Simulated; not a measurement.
## Magnetic state of MnO (Manganosite) from several starts

A self-consistent run ends on one state, which hangs on the start. Several orders of MnO (Manganosite) are therefore started and their energies compared.

Calculated with an electronic-structure code; PBEsol with U = 4 eV on Mn d; plane-wave spin-polarised DFT, collinear, default PAW files, self-consistent single point.

## 1. Starting point

It takes space group Fm-3m (No. 225, cubic). The conventional cell has a = 4.446 Å, b = 4.446 Å, c = 4.446 Å, α = 90.00°, β = 90.00°, γ = 90.00°. Nearest to Mn lie 6 O at 2.22 Å. O has 6 Mn at 2.22 Å nearest. Farther neighbours and most contacts between anions are not listed.

## 2. Start 1: ferro +

The first start has every moment pointing the same way.

The input, input.yaml:

```yaml
crystal:
  lattice:
    - [0.0, 2.223, 2.223]
    - [2.223, 0.0, 2.223]
    - [2.223, 2.223, 0.0]
  atoms:
    - { symbol: Mn, position: [0.0, 0.0, 0.0], spin: 4.5 }
    - { symbol: O, position: [0.5, 0.5, 0.5] }
magnetization:
  spin_polarized: true
kpoints:
  mp_grid: { grid: [10, 10, 10] }
hamiltonian:
  xc: pbesol
  hubbard: { sites: [{ species: Mn, l: d, u_eff: 4.0 }] }
scf:
  occupations: { method: fermi_dirac, width: 0.05 }
checkpoint:
  write: ground.run
  compress: false
  write_wavefunctions: false
  write_every: 100000
```

On the command line:

```console
$ dft run input.yaml --threads 4 --pin off --max-ram 8192MiB --backend cpu --events-out ev --progress --plain --runs-dir out
```

Numbers of over 12 decimals in the logs are rounded to 6 here.

The log of the run:

```text
Mn: projections on atomic orbitals take those of the free atom [Ne] 3s2 3p6 3d5 4s2, of charge +0.00 (hamiltonian.pseudopotentials.projection_atoms); the dataset's partial waves leave at most 9.0e-7 of an orbital's norm unspanned inside its sphere
O: projections on atomic orbitals take those of the free atom [He] 2s2 2p4, of charge +0.00 (hamiltonian.pseudopotentials.projection_atoms); the dataset's partial waves leave at most 1.9e-8 of an orbital's norm unspanned inside its sphere
Engine: dft, aarch64-unknown-linux-gnu
Pseudopotentials: kind: paw
Pseudopotential: Mn, paw, valence charge 15, recommended cutoff 420 eV (normal), Mn.paw
Pseudopotential: O, paw, valence charge 6, recommended cutoff 420 eV (normal), O.paw
Functional definition: PBEsol
  exchange = pbesol_x
  correlation = pbesol_c
Crystal: 2 atoms, lattice volume = 21.971 Å³
Basis set: ecut = 420 eV, 411 PW (Γ)
Bands: 17, of which v1, the nominal top of the filled ones, is band 11 counted from 1 (10 counted from 0)
Symmetry: 48 space group operations
Space group: Fm-3m (ITA 225), of the structure as read, at distance tolerance 2.8e-5 Å
Magnetic group: BNS 225.116 (UNI 1618), of the structure as read, at distance tolerance 2.8e-5 Å
k-points: 47 of 1000
Non-local potential: Mn, projectors of the file, l = 0: 3, l = 1: 2, l = 2: 3, l = 3: 1
Non-local potential: O, projectors of the file, l = 0: 2, l = 1: 2, l = 2: 1
PAW form: soft (Blöchl's): semilocal exchange-correlation on the pseudo side does not see the compensation charge
PAW frozen core: Mn, regenerated for the run's functional, and the local potential with it (the file was generated under x = pbe(κ = 0.804, μ = 0.219515), c = pbe(β = 0.066725))
PAW frozen core: O, regenerated for the run's functional, and the local potential with it (the file was generated under x = pbe(κ = 0.804, μ = 0.219515), c = pbe(β = 0.066725))
PAW one-centre angular grid: Mn, 590 points (default); XC on 64 Gauss nodes
PAW one-centre angular grid: O, 110 points (default); XC on 64 Gauss nodes
Initial density: superposition of atomic densities (chi_scale 0.1, normalization cell, long waves kept (reshape's long-wave potential 0.00 eV rms))
Starting moments: Σ|m| = 4.5 μB on 1 of 2 sites
Initial wavefunctions: pseudopotential atomic-orbital guess
Functional: x = pbesol(κ = 0.804, μ = 0.123457), c = pbesol(β = 0.046)
SCF iter   1: F=—  HF=-4429.517478 eV  |F-HF|=—  |Δ(HF+E_count)|=         —  Δρ=1.09e-1 (↑1.09e-1 ↓8.77e-2)  dr2=6.18e0  dr2_m=2.65e-1  M=4.910 μB ∫|m|=4.910 μB  β_m=1.00  ethr=3.10e-3  ⟨swp⟩=3.6  Hψ=6504  notcnv=0
preconditioner: auto → none  [metal: Δε(μ)=0.078 eV  Ē_g=13.738 eV  σ=0.050 eV  W_gap=0.37  n_scr=8 (ndim 8)  ℏωp=28.6 eV  f_vac=0.000  D(μ)=0.65/eV (n_scr^D=0)  sad-step TF]
SCF iter   2: F=—  HF=-4428.655725 eV  |F-HF|=—  |Δ(HF+E_count)|=   8.62e-1  Δρ=5.45e-2 (↑5.45e-2 ↓1.97e-2)  dr2=9.60e-1  dr2_m=9.54e-2  M=5.000 μB ∫|m|=5.000 μB  β_m=1.00  ethr=3.10e-3  ⟨swp⟩=2.8  Hψ=3760  notcnv=0  defer=138
SCF iter   3: F=—  HF=-4428.494305 eV  |F-HF|=—  |Δ(HF+E_count)|=   1.61e-1  Δρ=1.59e-2 (↑1.59e-2 ↓1.01e-2)  dr2=1.17e-1  dr2_m=5.80e-3  M=5.000 μB ∫|m|=5.000 μB  β_m=1.00  ethr=3.10e-3  ⟨swp⟩=2.9  Hψ=3039  notcnv=0  defer=136
SCF iter   4: F=—  HF=-4428.556404 eV  |F-HF|=—  |Δ(HF+E_count)|=   6.21e-2  Δρ=8.62e-3 (↑8.62e-3 ↓4.64e-3)  dr2=1.07e-2  dr2_m=2.20e-3  M=5.000 μB ∫|m|=5.000 μB  β_m=1.00  ethr=5.59e-4  ⟨swp⟩=2.5  Hψ=2494  notcnv=0  defer=136
SCF iter   5: F=—  HF=-4428.603668 eV  |F-HF|=—  |Δ(HF+E_count)|=   4.73e-2  Δρ=1.73e-3 (↑8.46e-4 ↓1.73e-3)  dr2=4.09e-4  dr2_m=2.65e-4  M=5.000 μB ∫|m|=5.000 μB  β_m=0.30  ethr=5.10e-5  ⟨swp⟩=2.3  Hψ=3279  notcnv=0  defer=136
Mixer restart at iter 5: flushing history
spin-set hold released at iteration 5 (site moments contracting): the magnetisation degrees of freedom join the quasi-Newton model from the next iteration; the mixer history was flushed
SCF iter   6: F=—  HF=-4428.619200 eV  |F-HF|=—  |Δ(HF+E_count)|=   1.55e-2  Δρ=1.10e-3 (↑9.10e-4 ↓1.10e-3)  dr2=1.51e-4  dr2_m=1.48e-4  M=5.000 μB ∫|m|=5.000 μB  β_m=0.65  ethr=1.95e-6  ⟨swp⟩=2.1  Hψ=2156  notcnv=0  defer=136
SCF iter   7: F=—  HF=-4428.634567 eV  |F-HF|=—  |Δ(HF+E_count)|=   1.54e-2  Δρ=1.24e-3 (↑8.51e-4 ↓1.24e-3)  dr2=8.05e-4  dr2_m=9.60e-6  M=5.000 μB ∫|m|=5.000 μB  β_m=0.48  ethr=7.20e-7  ⟨swp⟩=2.0  Hψ=2701  notcnv=0  defer=136
SCF iter   8: F=—  HF=-4428.634367 eV  |F-HF|=—  |Δ(HF+E_count)|=   1.99e-4  Δρ=1.97e-4 (↑1.97e-4 ↓1.12e-4)  dr2=1.41e-6  dr2_m=4.74e-6  M=5.000 μB ∫|m|=5.000 μB  β_m=0.53  ethr=7.20e-7  ⟨swp⟩=2.0  Hψ=2074  notcnv=0  defer=136
SCF iter   9: F=—  HF=-4428.634368 eV  |F-HF|=—  |Δ(HF+E_count)|=   1.41e-6  Δρ=1.02e-4 (↑8.52e-5 ↓1.02e-4)  dr2=3.25e-7  dr2_m=1.65e-6  M=5.000 μB ∫|m|=5.000 μB  β_m=0.77  ethr=6.72e-9  ⟨swp⟩=2.4  Hψ=2295  notcnv=0  defer=136
SCF iter  10: F=—  HF=-4428.634370 eV  |F-HF|=—  |Δ(HF+E_count)|=   1.16e-6  Δρ=5.52e-5 (↑5.52e-5 ↓3.48e-5)  dr2=4.93e-7  dr2_m=2.36e-7  M=5.000 μB ∫|m|=5.000 μB  β_m=0.63  ethr=4.76e-10  ⟨swp⟩=3.0  Hψ=3864  notcnv=0
SCF iter  11: F=-4428.634369 eV  HF=-4428.634369 eV  |F-HF|=3.07e-9  |Δ(HF+E_count)|=   1.73e-7  Δρ=8.87e-6 (↑8.87e-6 ↓8.33e-6)  dr2=3.97e-9  dr2_m=1.29e-8  M=5.000 μB ∫|m|=5.000 μB  ethr=4.76e-10  ⟨swp⟩=1.2  Hψ=4283  notcnv=0
SCF 1 converged in 11 iterations: F = -4428.634369 eV  dr2 = 3.97e-9
  greatest PAW one-centre occupation: 1.004 electrons in one spin orbital (limit 2), on the Mn atom at site 0 (counted from 0), in its partial waves of l = 1
SCF converged after 11 iterations
Magnetization: 5.0000 μB (13.0000 up, 8.0000 down)
Absolute magnetization: 5.0000 μB (∫|ρ↑−ρ↓|, with the PAW one-centre terms)
Spin contamination: 0.0051 ħ² per cell (⟨S²⟩ above its minimum at these occupations)
Per-site moments (μB) at R_I (Å): [(4.267728, 0.9169875), (0.177557, 0.9169875)]
Free energy (F): -4428.634369 eV
Harris-Foulkes:  -4428.634369 eV  (|F-HF|=3.07e-9)
Internal energy: -4428.634121 eV  (E = F + TS)
E sigma→0 (E₀):  -4428.634245 eV
Entropy (-TS):   -0.000249 eV (-0.124 meV/atom)
Fermi energy:    12.818882 eV
--- Per-component energies (eV) ---
  E_band       = -258.033700
  E_kinetic    = 472.908375
  E_local      = -2230.079277  (includes V_loc(G=0)·N_el)
  E_nonlocal   = 305.058041
  E_hartree    = 891.359626
  E_xc         = -182.598830
  E_vxc        = -234.454250  (∫ρ·V_xc dr)
  E_hubbard    = 0.533358  (on-site DFT+U / exact-exchange correction)
  E_vhub       = -9.440481  (the Hubbard potential's part of the band-sum identity)
  E_paw        = -1430.530234  (= ΣΔE_a)
  E_vpaw       = -344.744249  (= ΣTr[D̂ρ^β])
  E_aug_tail   = 0.002402  (compensation charges beyond the density's cutoff)
  E_ewald      = -2255.492519
  E_core_change = 0.204938  (= ΣΔE_core)
  E_smearing   = -0.000249  (= −TS)
  E_closure    = 0.000000  (closes the sum)
  Σ components = -4428.634369   (vs F -4428.634369, Δ=0.00e0)
Occupation matrices written to <dir>
```

It took 0.97 s on 4 threads of Arm Neoverse V2, shared host; peak memory 0.3 GiB; 3 s of CPU time.

Site moment by atom:

```tsv
atom	site moment (μB)
Mn1	4.27
O2	0.18
```

The run ends ferromagnetic, with moments up to 4.27 μB.

## 3. Start 2: antiferro q=(0,0,1/2) +−

Wavevectors q are in fractions of the reciprocal vectors of the first cell as typed.

Opposed moments come next; the k mesh has the same density, so that energies compare.

The shells start from the occupation matrices of the lowest run so far, in the hope that the orders share one orbital state.

This order needs a doubled cell of 4 atoms.

The input, input.yaml:

```yaml
crystal:
  lattice:
    - [0.0, 2.223, 2.223]
    - [2.223, 0.0, 2.223]
    - [4.446, 4.446, 0.0]
  atoms:
    - { symbol: Mn, position: [0.0, 0.0, 0.0], spin: 4.5 }
    - { symbol: Mn, position: [0.0, 0.0, 0.5], spin: -4.5 }
    - { symbol: O, position: [0.5, 0.5, 0.25] }
    - { symbol: O, position: [0.5, 0.5, 0.75] }
magnetization:
  spin_polarized: true
kpoints:
  mp_grid: { grid: [10, 10, 5] }
hamiltonian:
  xc: pbesol
  hubbard:
    occupation_matrices:
      a0_more:
        matrix:
          - [0.9941, 0.0, 0.0, 0.0, 0.0]
          - [0.0, 0.998, 0.0, 0.0, 0.0]
          - [0.0, 0.0, 0.998, 0.0, 0.0]
          - [0.0, 0.0, 0.0, 0.9941, 0.0]
          - [0.0, 0.0, 0.0, 0.0, 0.998]
      a0_less:
        matrix:
          - [0.0892, 0.0, 0.0, 0.0, 0.0]
          - [0.0, 0.0304, 0.0, 0.0, 0.0]
          - [0.0, 0.0, 0.0304, 0.0, 0.0]
          - [0.0, 0.0, 0.0, 0.0892, 0.0]
          - [0.0, 0.0, 0.0, 0.0, 0.0304]
    sites:
      - { site: 0, l: d, u_eff: 4.0, starting_ns: [{ spin: up, occupation_matrix: a0_more }, { spin: down, occupation_matrix: a0_less }] }
      - { site: 1, l: d, u_eff: 4.0, starting_ns: [{ spin: up, occupation_matrix: a0_less }, { spin: down, occupation_matrix: a0_more }] }
scf:
  occupations: { method: fermi_dirac, width: 0.05 }
  lower_state_search: "off"
checkpoint:
  write: ground.run
  compress: false
  write_wavefunctions: false
  write_every: 100000
output:
  write_density: true
  write_potential: true
  elf: true
  volumetric_format: npy
```

The log of the run:

```text
[...]
Crystal: 4 atoms, lattice volume = 43.942 Å³
Basis set: ecut = 420 eV, 845 PW (Γ)
Bands: 31, of which v1, the nominal top of the filled ones, is band 21 counted from 1 (20 counted from 0)
Symmetry: 12 space group operations
[...]
k-points: 58 of 500
[...]
Starting moments: Σ|m| = 9 μB on 2 of 4 sites
Starting magnetic order: antiferromagnet; a translation exchanges its spin sublattices: spin-degenerate at every k-point
[...]
the translation (0, 0, 0.5) carries every atom to within crystal.symmetry.tolerance of an atom of its element with the starting moment reversed, but both spin channels are solved: the dense FFT box has an odd point count along it
SCF iter   1: F=—  HF=-8859.508187 eV  |F-HF|=—  |Δ(HF+E_count)|=         —  Δρ=1.01e-1 (↑1.01e-1 ↓1.01e-1)  dr2=1.40e1  dr2_m=2.82e-1  M=-0.000 μB ∫|m|=8.868 μB  β_m=1.00  ethr=3.10e-3  ⟨swp⟩=4.6  Hψ=12434  notcnv=0  defer=1
[...]
SCF iter  10: F=-8857.408914 eV  HF=-8857.408914 eV  |F-HF|=1.44e-8  |Δ(HF+E_count)|=   2.25e-7  Δρ=8.94e-6 (↑7.48e-6 ↓8.94e-6)  dr2=2.29e-8  dr2_m=2.12e-8  M=-0.000 μB ∫|m|=9.447 μB  ethr=2.38e-10  ⟨swp⟩=6.3  Hψ=15033  notcnv=0
SCF 1 converged in 10 iterations: F = -8857.408914 eV  dr2 = 2.29e-8
[...]
SCF converged after 10 iterations
Magnetization: -0.0000 μB (21.0000 up, 21.0000 down)
Absolute magnetization: 9.4476 μB (∫|ρ↑−ρ↓|, with the PAW one-centre terms)
[...]
Per-site moments (μB) at R_I (Å): [(4.225711, 0.9169875), (-4.225716, 0.9169875), (-3.0246626332153953e-6, 0.9169875), (-3.0246626330769257e-6, 0.9169875)]
Free energy (F): -8857.408914 eV
[...]
Internal energy: -8857.408914 eV  (E = F + TS)
E sigma→0 (E₀):  -8857.408914 eV
Fermi energy:    12.550728 eV
[...]
--- Specified on-site occupations, and those of the state reported ---
  electrons in the specified blocks: 10.5036 specified, 10.5406 found
  site 1 (l=d) ↑: largest change of an orbital's occupation 0.0098; electrons 0.2696 specified, 0.2954 found; spectral distance 0.0137
  site 0 (l=d) ↓: largest change of an orbital's occupation 0.0098; electrons 0.2696 specified, 0.2954 found; spectral distance 0.0137
[...]
--- Band table (eV; the first three rows and the last of 116) ---
  k-point 0 ↑: bands = [... 17 lower, 10.0010, 10.0027, 11.0571, 11.0571, 13.3431, 16.3686, 16.4572, 16.4572, ... 6 higher]
  k-point 1 ↑: bands = [... 17 lower, 9.7218, 9.7218, 11.3279, 11.3279, 14.0258, 16.1585, 16.4375, 16.4375, ... 6 higher]
  k-point 2 ↑: bands = [... 17 lower, 9.3874, 9.3874, 11.6423, 11.6423, 15.2290, 15.8808, 16.4044, 16.4044, ... 6 higher]
  k-point 57 ↓: bands = [... 17 lower, 9.4219, 9.7800, 10.8353, 11.2809, 16.4873, 16.6220, 16.8817, 17.2370, ... 6 higher]
Occupation matrices written to <dir>
```

Wall time 2.7 s (4 threads); peak memory 0.45 GiB; 9.9 s of CPU time.

Site moment by atom:

```tsv
atom	site moment (μB)
Mn1	4.23
Mn2	-4.23
O3	0.00
O4	0.00
```

The run ends antiferromagnetic, with moments up to 4.23 μB, 35.0 meV an atom below the first run in free energy.

## 4. Run 3 (antiferro q=(0,1/2,1/2) +−)

The density is converged from the given moments; the state reached depends on that start.

The shells start from the occupation matrices of the lowest run so far, in the hope that the orders share one orbital state.

This order needs a doubled cell of 4 atoms.

This run holds the same structure in another cell (b 3.144 → 6.288 Å, c 6.288 → 5.445 Å, α 60.0 → 30.0°, β 60.0 → 54.7°).

The input, input.yaml:

```yaml
crystal:
  lattice:
    - [0.0, 2.223, 2.223]
    - [4.446, 0.0, 4.446]
    - [4.446, 2.223, 2.223]
  atoms:
    - { symbol: Mn, position: [0.0, 0.0, 0.0], spin: 4.5 }
    - { symbol: Mn, position: [0.0, 0.5, 0.0], spin: -4.5 }
    - { symbol: O, position: [0.5, 0.0, 0.5] }
    - { symbol: O, position: [0.5, 0.5, 0.5] }
magnetization:
  spin_polarized: true
kpoints:
  mp_grid: { grid: [10, 5, 10] }
hamiltonian:
  xc: pbesol
  hubbard:
    occupation_matrices:
      a0_more:
        matrix:
          - [0.9932, 0.0002, 0.0002, 0.0, -0.0003]
          - [0.0002, 0.9962, -0.0001, 0.0003, -0.0001]
          - [0.0002, -0.0001, 0.9962, -0.0003, -0.0001]
          - [0.0, 0.0003, -0.0003, 0.9932, 0.0]
          - [-0.0003, -0.0001, -0.0001, 0.0, 0.9962]
      a0_less:
        matrix:
          - [0.0983, -0.0009, -0.0009, 0.0, 0.0017]
          - [-0.0009, 0.0329, -0.0003, -0.0015, -0.0003]
          - [-0.0009, -0.0003, 0.0329, 0.0015, -0.0003]
          - [0.0, -0.0015, 0.0015, 0.0983, 0.0]
          - [0.0017, -0.0003, -0.0003, 0.0, 0.0329]
    sites:
      - { site: 0, l: d, u_eff: 4.0, starting_ns: [{ spin: up, occupation_matrix: a0_more }, { spin: down, occupation_matrix: a0_less }] }
      - { site: 1, l: d, u_eff: 4.0, starting_ns: [{ spin: up, occupation_matrix: a0_less }, { spin: down, occupation_matrix: a0_more }] }
scf:
  occupations: { method: fermi_dirac, width: 0.05 }
  lower_state_search: "off"
checkpoint:
  write: ground.run
  compress: false
  write_wavefunctions: false
  write_every: 100000
```

The log of the run:

```text
[...]
Free energy (F): -8857.367327 eV
[...]
Internal energy: -8857.367301 eV  (E = F + TS)
E sigma→0 (E₀):  -8857.367314 eV
Entropy (-TS):   -0.000026 eV (-0.007 meV/atom)
Fermi energy:    13.035956 eV
[...]
--- Specified on-site occupations, and those of the state reported ---
  electrons in the specified blocks: 10.5406 specified, 10.5039 found
[...]
Occupation matrices written to <dir>
[key lines of the parts left out:]
SCF converged after 10 iterations
Magnetization: 0.0000 μB (21.0000 up, 21.0000 down)
```

The job ended after 5.1 s (4 threads; peak memory 0.74 GiB; 18 s of CPU time).

Site moment by atom:

```tsv
atom	site moment (μB)
Mn1	4.26
Mn2	-4.26
O3	-0.06
O4	0.06
```

The run ends antiferromagnetic, with moments up to 4.26 μB, 24.6 meV an atom below the first run in free energy.

## 5. Run 4 (ferro +)

A self-consistent run from these starting moments shows which magnetic state they lead to.

The same order again, its shells started from the orbital state of the lowest run.

Changes to input.yaml since step 4:

```diff
@@ -3,8 +3,6 @@
     - [0.0, 2.223, 2.223]
-    - [4.446, 0.0, 4.446]
-    - [4.446, 2.223, 2.223]
+    - [2.223, 0.0, 2.223]
+    - [2.223, 2.223, 0.0]
   atoms:
     - { symbol: Mn, position: [0.0, 0.0, 0.0], spin: 4.5 }
-    - { symbol: Mn, position: [0.0, 0.5, 0.0], spin: -4.5 }
-    - { symbol: O, position: [0.5, 0.0, 0.5] }
     - { symbol: O, position: [0.5, 0.5, 0.5] }
@@ -13,3 +11,3 @@
 kpoints:
-  mp_grid: { grid: [10, 5, 10] }
+  mp_grid: { grid: [10, 10, 10] }
 hamiltonian:
@@ -34,3 +32,2 @@
       - { site: 0, l: d, u_eff: 4.0, starting_ns: [{ spin: up, occupation_matrix: a0_more }, { spin: down, occupation_matrix: a0_less }] }
-      - { site: 1, l: d, u_eff: 4.0, starting_ns: [{ spin: up, occupation_matrix: a0_less }, { spin: down, occupation_matrix: a0_more }] }
 scf:
```

The log of the run:

```text
[...]
Crystal: 2 atoms, lattice volume = 21.971 Å³
Basis set: ecut = 420 eV, 411 PW (Γ)
Bands: 17, of which v1, the nominal top of the filled ones, is band 11 counted from 1 (10 counted from 0)
Symmetry: 4 space group operations
k-points: 282 of 1000
[...]
Starting moments: Σ|m| = 4.5 μB on 1 of 2 sites
[...]
Free energy (F): -4428.634369 eV
[...]
Internal energy: -4428.634121 eV  (E = F + TS)
E sigma→0 (E₀):  -4428.634245 eV
Entropy (-TS):   -0.000249 eV (-0.124 meV/atom)
Fermi energy:    12.818873 eV
[...]
--- Specified on-site occupations, and those of the state reported ---
  electrons in the specified blocks: 5.2703 specified, 5.2536 found
[...]
Occupation matrices written to <dir>
[key lines of the parts left out:]
SCF converged after 11 iterations
Magnetization: 5.0000 μB (13.0000 up, 8.0000 down)
```

It took 3.4 s on 4 threads; peak memory 0.46 GiB.

The run ends ferromagnetic, with moments up to 4.27 μB.

It ends on the same state as the earlier run of this order.

## 6. Ranking

Lowest of the starts tried; no proof of the ground state. Ranking, by row:

```tsv
typed order	final state	order kept	energy over the lowest (meV an atom)	energy (meV a magnetic atom)	largest moment (μB)	net moment (μB a cell)	atoms
antiferro q=(0,0,1/2) +-	antiferromagnetic	yes	0	0	4.226	0	4
antiferro q=(0,1/2,1/2) +-	antiferromagnetic	yes	10.4	20.79	4.255	0	4
ferro +	ferromagnetic	yes	35.04	70.09	4.268	5	2
```

## 7. Check by the couplings

Couplings from a run on the lowest state (constrained moments), the nearest shells, then any above a tenth of the largest J:

```tsv
pair	distance (Å)	mean J (meV)	range within the shell (meV)
Mn–Mn	3.14	-3.22	0.34
Mn–Mn	4.45	-2.25	0
Mn–Mn	5.45	-0.00637	0.012
Mn–Mn	6.29	-0.0769	0.0084
Mn–Mn	7.03	-0.0421	0.0066
Mn–Mn	7.70	-0.00699	0
Mn–Mn	8.32	-0.00103	0
Mn–Mn	8.89	0.00523	0
```

With E = −Σ J e·e over ordered pairs, summed pair by pair out to 9.43 Å, the orders cost (meV a magnetic atom):

```tsv
typed order	self-consistent	from the couplings
antiferro q=(0,0,1/2) +-	0.0	0.0
antiferro q=(0,1/2,1/2) +-	20.8	16.1
ferro +	70.1	69.3
```

## 8. Summary of results

| Item | Value |
| --- | --- |
| lowest state found | antiferromagnetic (typed antiferro q=(0,0,1/2) +−) |
| largest site moment in that state | 4.23 μB |
| net moment a cell in that state | 0 μB |
| next state | antiferromagnetic, 20.8 meV a magnetic atom higher |

**Reading.** Of the runs that finished, the antiferromagnetic state from the start «antiferro q=(0,0,1/2) +−» lies lowest, with moments up to 4.23 μB, 21 meV a magnetic atom below the next, another antiferromagnetic state. The moments on Mn change by no more than 1 % between the orders, so they keep their size. The couplings rank the orders as the self-consistent runs do; the largest miss is 4.72 meV, on an order at 20.8 meV.

Caveats: Only 3 distinct collinear end states were compared; further patterns, canted and longer-period orders are not in the ranking. The cell is a database entry; whether it is the phase that this substance takes at low temperature was not checked, so the results belong to this structure alone. The program's own search for lower states was off in the run that this rests on.

[Logs and program files are shortened in this print: banners, set-up blocks, solver, clock and traceback lines can be left out without a mark of their own.]

[Logs are printed without paths, hosts, clocks, repeated set-up lines and the standing remarks that a program may print on its own settings, such as how far it seeks lower states.]

[Hosts, paths, dates, database ids (printed as entryN), source tags and the programs' standing remarks are cut or masked in the printed files.]

[Where a cell is said to come from a database of computed structures, the database is the Materials Project.]
